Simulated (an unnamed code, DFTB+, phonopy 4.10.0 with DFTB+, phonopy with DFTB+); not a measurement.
# YTe (Fm-3m): a ladder of cost for phonons, part 2 of 3

What does a cheap method lose on the vibrations of YTe (Fm-3m)?

unnamed code; DFT LDA, scalar-relativistic, plane waves, PAW (first level; the others are named where they enter).

So far. Step 4 (Tight relaxation): The pressure is down to 0.008 GPa, small enough for phonons. Step 5 (Linear response in the unnamed code): The lowest mode on the 3×3×3 mesh, acoustic ones at Γ apart, lies at 34 cm⁻¹. Between the solved points the interpolation dips to 35i cm⁻¹, which a larger supercell would have to confirm.

The database entry behind the starting cell differs from later determinations by our own check (0.1 to 0.3 % short, probably kX units), so it need not match the best structure at ambient conditions.

**6. Displaced cells, DFTB+ GFN1-xTB**

Moving one atom of a 3×3×3 supercell by 0.03 Å and reading all forces gives a row of force constants; symmetry keeps the number of cells small. Extended tight binding keeps a minimal basis and fitted matrix elements, to save cost against DFT; its parameters were fitted to molecules.

This step: GFN1-xTB tight binding, periodic (DFTB+ 25.1).

forces.py reads:

```python
import os
import numpy as np
from ase.io import read, write
from ase.units import Rydberg
from ase.calculators.dftb import Dftb
from glob import glob

def calculator(label):
    return Dftb(label=label, directory=label, kpts={'size': (4, 4, 4), 'gamma': True}, Hamiltonian_='xTB', Hamiltonian_Method='GFN1-xTB', Hamiltonian_SCCTolerance=1e-8, Hamiltonian_MaxSCCIterations=200, Hamiltonian_Filling='Fermi { Temperature [K] = 1160 }', Hamiltonian_Mixer='Broyden { MixingParameter = 0.1 }')

forces = []
for name in sorted(glob('POSCAR-*')):
    atoms = read(name, format='vasp')
    atoms.calc = calculator(name.replace('POSCAR', 'disp'))
    forces.append(atoms.get_forces())
    print(name, 'energy', round(atoms.get_potential_energy(), 6), 'eV  largest force', round(float(abs(forces[-1]).max()), 5), 'eV/A', flush=True)
np.save('forces.npy', np.array(forces))
```

POSCAR reads:

```
Y  Te
 1.0000000000000000
    -3.0137225511999999    0.0000000000000000    3.0137225511999999
     0.0000000000000000    3.0137225511999999    3.0137225511999999
    -3.0137225511999999    3.0137225511999999    0.0000000000000000
 Y   Te 
   1   1
Direct
  0.4999999999999999  0.4999999999999999  0.4999999999999999
 -0.0000000000000000  0.0000000000000000 -0.0000000000000000
```

displace.py reads:

```python
import phonopy
from phonopy.interface.calculator import read_crystal_structure, write_supercells_with_displacements
cell, info = read_crystal_structure('POSCAR', interface_mode='vasp')
ph = phonopy.Phonopy(cell, supercell_matrix=[3, 3, 3], primitive_matrix='P')
ph.generate_displacements(distance=0.03)
write_supercells_with_displacements('vasp', ph.supercell, ph.supercells_with_displacements)
ph.save('phonopy_disp.yaml')
print(len(ph.supercells_with_displacements), 'displaced supercells of', len(ph.supercell), 'atoms')
```

On the command line:

```
$ python displace.py
$ OMP_NUM_THREADS=2 python forces.py
```

What it wrote:

```text
POSCAR-001 energy -3653.152739 eV  largest force 0.13094 eV/A
POSCAR-002 energy -3653.152383 eV  largest force 0.14591 eV/A
```

The largest force components lie between 0.13 and 0.15 eV/Å.

**7. From forces to phonons, DFTB+ GFN1-xTB**

Forces over shifts give the constants, symmetry fills in the rest, and the drift of the forces is removed so that the acoustic modes vanish at Γ. Only wavevectors that fit the supercell are exact.

phonons.py reads:

```python
import numpy as np
import phonopy

ph = phonopy.load('phonopy_disp.yaml', produce_fc=False, is_nac=False)
f = np.load('forces.npy')
ph.forces = f - f.mean(axis=1, keepdims=True)
ph.produce_force_constants()
ph.symmetrize_force_constants()
ph.run_mesh([3, 3, 3], is_gamma_center=True)
m = ph.get_mesh_dict()
for q, w, x in zip(m['qpoints'], m['weights'], m['frequencies']):
    print('q', np.round(q, 4), 'weight', w, 'THz', np.round(x, 3))
ph.run_mesh([15, 15, 15], is_gamma_center=True)
ph.run_thermal_properties(temperatures=[100, 300], cutoff_frequency=0.05)
for t, F, S, C in zip(*ph.thermal_properties.thermal_properties):
    print(f'T {t:.0f} K  F {F:.3f} kJ/mol  S {S:.3f} J/K/mol  Cv {C:.3f} J/K/mol')
```

On the command line:

```
$ python phonons.py
```

What it wrote:

```text
<dir> DeprecationWarning: get_mesh_dict() is deprecated. Use the mesh property to access the Mesh result object; its qpoints, weights, frequencies, eigenvectors, and group_velocities attributes replace the dict keys.
  m = ph.get_mesh_dict()
q [0. 0. 0.] weight 1 THz [-0.    -0.    -0.     5.399  5.399  5.399]
q [0.3333 0.     0.    ] weight 8 THz [2.705 2.705 2.875 4.635 4.635 4.932]
q [0.3333 0.3333 0.    ] weight 6 THz [-0.85  -0.85   2.578  5.033  5.496  5.496]
q [-0.3333  0.3333  0.    ] weight 12 THz [-0.922  2.408  2.75   4.806  4.888  5.574]
T 100 K  F 2.735 kJ/mol  S 31.370 J/K/mol  Cv 34.025 J/K/mol
T 300 K  F -8.593 kJ/mol  S 75.607 J/K/mol  Cv 43.809 J/K/mol
```

Numbers from this step:

```yaml
share_of_modes_beyond_3i_cm_minus1_on_the_dense_interpolated_mesh: 0.0889
lowest_frequency_on_the_path: -35.98 cm⁻¹
highest_optical_zone_centre_mode_no_lo_to_term: 180.1 cm⁻¹
lowest_optical_zone_centre_mode: 180.1 cm⁻¹
lowest_mode_on_the_q_mesh_acoustic_ones_at_the_zone_centre_apart: -30.74 cm⁻¹
```

No LO-TO term; unit eigenvectors of the mass-weighted matrix. Modes at Γ, with each element's share of the kinetic energy:

```
mode  frequency (cm⁻¹)  symmetry  Y %  Te %
   1               0.0       T1u   41    59
   2               0.0       T1u   41    59
   3               0.0       T1u   41    59
   4             180.1       T1u   59    41
   5             180.1       T1u   59    41
   6             180.1       T1u   59    41
```

Frequencies (cm⁻¹) at each irreducible wavevector; negative means imaginary. Frequencies by wavevector:

```
   q (fractions)  star  mode 1  mode 2  mode 3  mode 4  mode 5  mode 6
           0 0 0     1       0       0       0   180.1   180.1   180.1
      0.3333 0 0     8   90.24   90.24   95.91   154.6   154.6   164.5
 0.3333 0.3333 0     6  -28.36  -28.36   85.99   167.9   183.3   183.3
-0.3333 0.3333 0    12  -30.74   80.33   91.73   160.3     163   185.9
```

Phonopy, no LO-TO term. The phonon branches at the labelled points (cm⁻¹):

```
    point  branch 1  branch 2  branch 3  branch 4  branch 5  branch 6
        Γ         0         0         0       180       180       180
  halfway       -22       -22       122       142       182       182
        X       -36       -36       -28       185       185       191
  halfway       -29       -10        16       182       182       190
        U       -30        57        67       171       172       188
jump to K       -30        57        67       171       172       188
  halfway       -24       104       106       147       156       182
        Γ         0         0         0       180       180       180
  halfway        70        70        74       165       165       172
        L       119       119       124       133       133       148
  halfway        62        64       122       137       171       173
        W       -34       -34       123       136       186       186
  halfway       -36       -30        63       171       185       189
        X       -36       -36       -28       185       185       191
```

The phonon branches as a text plot (rows in cm⁻¹):

```
    186 |     ********************                      *********
    176 |*****    *     **        ***********         **      *
    167 |   *    *        **     ***       ****      **      *
    158 |    *  *           *   **           ****  **       *
    148 |     *              * **              * ***
    139 |      *              **                * **********
    129 |                                        *
    120 |     **             ***                 ***********
    110 |       *            *                 ** **
    101 |    *              *   *              *    *       *
     91 |                   *    *            *
     82 |        *        **                 *
     73 |   *             **      *         *        *       *
     63 |         *      *                 *          *
     54 |  *             *         *      *                   *
     44 |                                 *
     35 |          *    *           *    *             *
     25 | *             *               *
     16 |                            **                 *
      6 |                                               *      *
     -3 |**                          ***
    -12 |  ***      *  *           **
    -22 |     ***      *        ***                      *
    -31 |        ***************                          *******
         Γ           X  U|K            Γ         L        W     X
```

The phonon density of states has structure finer than the step of the table below, so its rows give means over 5 cm⁻¹, whole bins alone (the curve runs from -45.7 to 206 cm⁻¹). Peaks (cm⁻¹: height): Te -28.3: 0.0190, 39.8: 0.0185, 58.8: 0.0208, 76.2: 0.0209, 92.1: 0.0207, 120.6: 0.0410, 182.4: 0.0512; Y -28.3: 0.0151, 39.8: 0.0143, 58.8: 0.0156, 76.2: 0.0148, 139.6: 0.0397, 180.8: 0.0674.

Phonopy on the run's constants, 17x17x17 mesh, Gaussian sigma 2.0 cm-1. Table of phonon density of states by wavenumber; means over each step; values in 1/cm⁻¹/cell:

```
wavenumber (cm⁻¹)       Te        Y
              -40   5.1e-4   4.2e-4
              -35  0.00651  0.00526
              -30   0.0169   0.0136
              -25   0.0159   0.0125
              -20  0.00743  0.00561
              -15  0.00478  0.00352
              -10  0.00497  0.00377
               -5  0.00273  0.00210
                0  0.00122   9.6e-4
                5  0.00339  0.00263
               10  0.00691  0.00537
               15   0.0104  0.00808
               20  0.00589  0.00444
               25  0.00455  0.00330
               30  0.00492  0.00352
               35  0.00972  0.00738
               40   0.0163   0.0126
               45  0.00909  0.00664
               50  0.00650  0.00451
               55   0.0104  0.00771
               60   0.0173   0.0129
               65  0.00985  0.00678
               70  0.00768  0.00520
               75   0.0170   0.0120
               80   0.0141  0.00939
               85  0.00936  0.00577
               90   0.0159   0.0100
               95   0.0172   0.0101
              100   0.0124  0.00642
              105   0.0188  0.00905
              110   0.0212  0.00847
              115   0.0225  0.00554
              120   0.0363  0.00431
              125   0.0112   6.7e-4
              130   2.6e-4  0.00150
              135  0.00198   0.0156
              140  0.00612   0.0340
              145  0.00876   0.0275
              150   0.0119   0.0270
              155   0.0133   0.0253
              160   0.0160   0.0271
              165   0.0189   0.0293
              170   0.0226   0.0329
              175   0.0307   0.0426
              180   0.0468   0.0624
              185   0.0356   0.0451
              190  0.00739  0.00900
              195   2.9e-4   3.4e-4
              200   7.0e-7   7.0e-7
```

The thermal lines of the log leave the imaginary modes out and are not taken as results.

The top of the spectrum, reached at another wavevector, goes from 185 cm⁻¹ in the first level to 191 cm⁻¹ in the same cell, which was relaxed with LDA and not with GFN1-xTB. An imaginary mode of 31i cm⁻¹ appears.

**8. The two compared: unnamed-code LDA and DFTB+ GFN1-xTB**

Modes are matched by rank at each shared wavevector, so modes of unlike symmetry can be paired where their order differs.

Worked out from the results:

- root-mean-square difference: 25 cm⁻¹
- largest difference: 65.11 cm⁻¹
- root-mean-square difference on the path: 21.1 cm⁻¹
- largest difference on the path: 73.1 cm⁻¹

The 12 of 21 modes that differ most. Frequencies side by side:

```
q (reciprocal lattice)  mode  unnamed LDA (cm⁻¹)  DFTB+ GFN1-xTB (cm⁻¹)
                 0 0 0     4              183.4                  180.1
            0 0 0.3333     6              157.6                  164.5
       0 0.3333 0.3333     1               36.2                 -28.36
       0 0.3333 0.3333     2               36.2                 -28.36
       0 0.3333 0.3333     3              73.74                  85.99
       0 0.3333 0.3333     4              155.9                  167.9
      0 0.3333 -0.3333     1              34.37                 -30.74
      0 0.3333 -0.3333     2              76.21                  80.33
      0 0.3333 -0.3333     3                 87                  91.73
      0 0.3333 -0.3333     4                154                  160.3
      0 0.3333 -0.3333     5              157.3                    163
      0 0.3333 -0.3333     6              179.1                  185.9
```

Lines: unnamed-code LDA. The phonon branches at the labelled points (cm⁻¹):

```
  point  branch 1  branch 2  branch 3  branch 4  branch 5  branch 6
      Γ         0         0         0       183       183       183
halfway        38        38       111       133       184       184
      X       -35        10        10       178       181       181
halfway       -27        30        34       176       178       178
      U        20        58        66       164       168       178
      K        20        58        66       164       168       178
halfway        41        98       102       147       150       185
      Γ         0         0         0       183       183       183
halfway        69        69        80       167       169       169
      L       116       125       125       129       129       140
halfway        66        73       116       133       165       167
      W        16        16       108       133       179       179
halfway       -21        12        62       165       178       181
      X       -35        10        10       178       181       181
```

The same for DFTB+ GFN1-xTB:

```
point  branch 1  branch 2  branch 3  branch 4  branch 5  branch 6
    Γ         0         0         0       180       180       180
    X       -36       -36       -28       185       185       191
    U       -30        57        67       171       172       188
    K       -30        57        67       171       172       188
    Γ         0         0         0       180       180       180
    L       119       119       124       133       133       148
    W       -34       -34       123       136       186       186
    X       -36       -36       -28       185       185       191
```

The first set of phonon branches as a text plot (rows in cm⁻¹):

```
    186 |***********         ************
    176 |  *       **********      **    ***           **********
    167 |   *     *      *        *         **       **       *
    158 |    *   *        **     *           **      *       *
    148 |       *           *   *              **  **       *
    139 |     *              ***                 ***       *
    129 |      *              *                  **********
    120 |                     *                  ******
    110 |     **             ***                * **   ****
    101 |                   **  *             **   **      *
     91 |    *  *                *           **     *       *
     82 |                 ***    *          **       *
     73 |   *    *        **      *        **        **      *
     63 |                *        *                   *
     54 |         *      *         *      **           *      *
     44 |  *            *    ****        **            **
     35 |     *****    ** ***    ** *    *              *      *
     25 | * **     *               *                     *
     16 |  *        * *  *          *** *                 ****  *
      6 | *          *               **                     * ***
     -3 |*                             *
    -12 |                                                    *
    -22 |               *                                     *
    -31 |           ****                                       **
         Γ           X   K             Γ         L        W     X
```

Differences on the mesh leave out the acoustic modes at Γ and count each listed wavevector once.

The largest difference on the solved modes is 65.1 cm⁻¹, 35 % of the first level's highest frequency, between 34 and 31i cm⁻¹ as paired by rank.

**9. The level's own cell, DFTB+ GFN1-xTB**

A level has its own equilibrium cell, which is sought here; levels that aren't relaxed below take the first one's cell. 

relax.py reads:

```python
import os
import numpy as np
from ase.io import read, write
from ase.units import Rydberg
from ase.calculators.dftb import Dftb
from ase.constraints import FixSymmetry
from ase.optimize import BFGS
from ase.filters import FrechetCellFilter

def calculator(label):
    return Dftb(label=label, directory=label, kpts={'size': (12, 12, 12), 'gamma': True}, Hamiltonian_='xTB', Hamiltonian_Method='GFN1-xTB', Hamiltonian_SCCTolerance=1e-8, Hamiltonian_MaxSCCIterations=200, Hamiltonian_Filling='Fermi { Temperature [K] = 1160 }', Hamiltonian_Mixer='Broyden { MixingParameter = 0.1 }')

atoms = read('POSCAR')
atoms.set_constraint(FixSymmetry(atoms))
atoms.calc = calculator('relax')
opt = BFGS(FrechetCellFilter(atoms), trajectory='relax.traj')
if not opt.run(fmax=0.002, steps=60):
    raise RuntimeError('relaxation not converged')
print('cell', atoms.cell.cellpar().round(4), 'volume per atom', round(atoms.get_volume() / len(atoms), 4))
atoms.set_constraint()
if not os.environ.get('OMPI_COMM_WORLD_RANK', '0').strip('0'):
    write('POSCAR_relaxed', atoms, format='vasp', direct=True, parallel=False)
```

POSCAR is that of step 6.

On the command line:

```
$ OMP_NUM_THREADS=2 python relax.py
```

What it wrote:

```text
[clock times left out]
Step          Energy          fmax
BFGS:    0     -135.302055        0.739174
BFGS:    1     -135.321024        0.559900
BFGS:    2     -135.349124        0.057921
BFGS:    3     -135.348998        0.002233
BFGS:    4     -135.349016        0.000001
cell [ 4.3638  4.3638  4.3638 60.     60.     60.    ] volume per atom 29.3805
```

The steps of the relaxation:

```
step  energy less that of the first step (eV)  volume (Å³)
   1                                   0.0000        54.74
   2                                  -0.0190        55.62
   3                                  -0.0471        58.44
   4                                  -0.0469        58.77
   5                                  -0.0470        58.76
```

```
conventional cell, symmetrised  before  after  change
                         a (Å)   6.027  6.171  +2.4 %
                         b (Å)   6.027  6.171  +2.4 %
                         c (Å)   6.027  6.171  +2.4 %
              volume (Å³/atom)   27.37  29.38  +7.3 %
```

Final coordinates:

```xyz
2
Lattice="-3.0857 0.0000 3.0857 0.0000 3.0857 3.0857 -3.0857 3.0857 0.0000" Properties=species:S:1:pos:R:3 pbc="T T T"
Y    -3.0857    3.0857    3.0857
Te    0.0000    0.0000    0.0000
```

Numbers from this step:

```yaml
volume_per_atom: 29.38 Å³
```

Its volume is 7.3 % above that of the first level.

**10. Displaced cells, DFTB+ GFN1-xTB (own cell)**

forces.py is that of step 6.

POSCAR reads:

```
Y  Te
 1.0000000000000000
    -3.0856967000000002    0.0000000000000000    3.0856967000000011
     0.0000000000000000    3.0856967000000002    3.0856967000000011
    -3.0856967000000002    3.0856967000000011    0.0000000000000000
 Y   Te 
   1   1
Direct
  0.5000000000000000  0.5000000000000000  0.4999999999999999
  0.0000000000000000  0.0000000000000000 -0.0000000000000000
```

displace.py is that of step 6.

On the command line:

```
$ python displace.py
$ OMP_NUM_THREADS=2 python forces.py
```

What it wrote:

```text
POSCAR-001 energy -3654.421409 eV  largest force 0.09727 eV/A
POSCAR-002 energy -3654.421174 eV  largest force 0.10746 eV/A
```

The largest force components lie between 0.097 and 0.11 eV/Å.

(Continued in part 3 of 3.)

[Host names and launcher messages were left out of these logs when they were recorded.]

[Logs are printed without paths, hosts, clocks, repeated set-up lines and the standing remarks that a program may print on its own settings, such as how far it seeks lower states.]

[Hosts, paths, dates, database ids (printed as entryN), source tags and the programs' standing remarks are cut or masked in the printed files.]
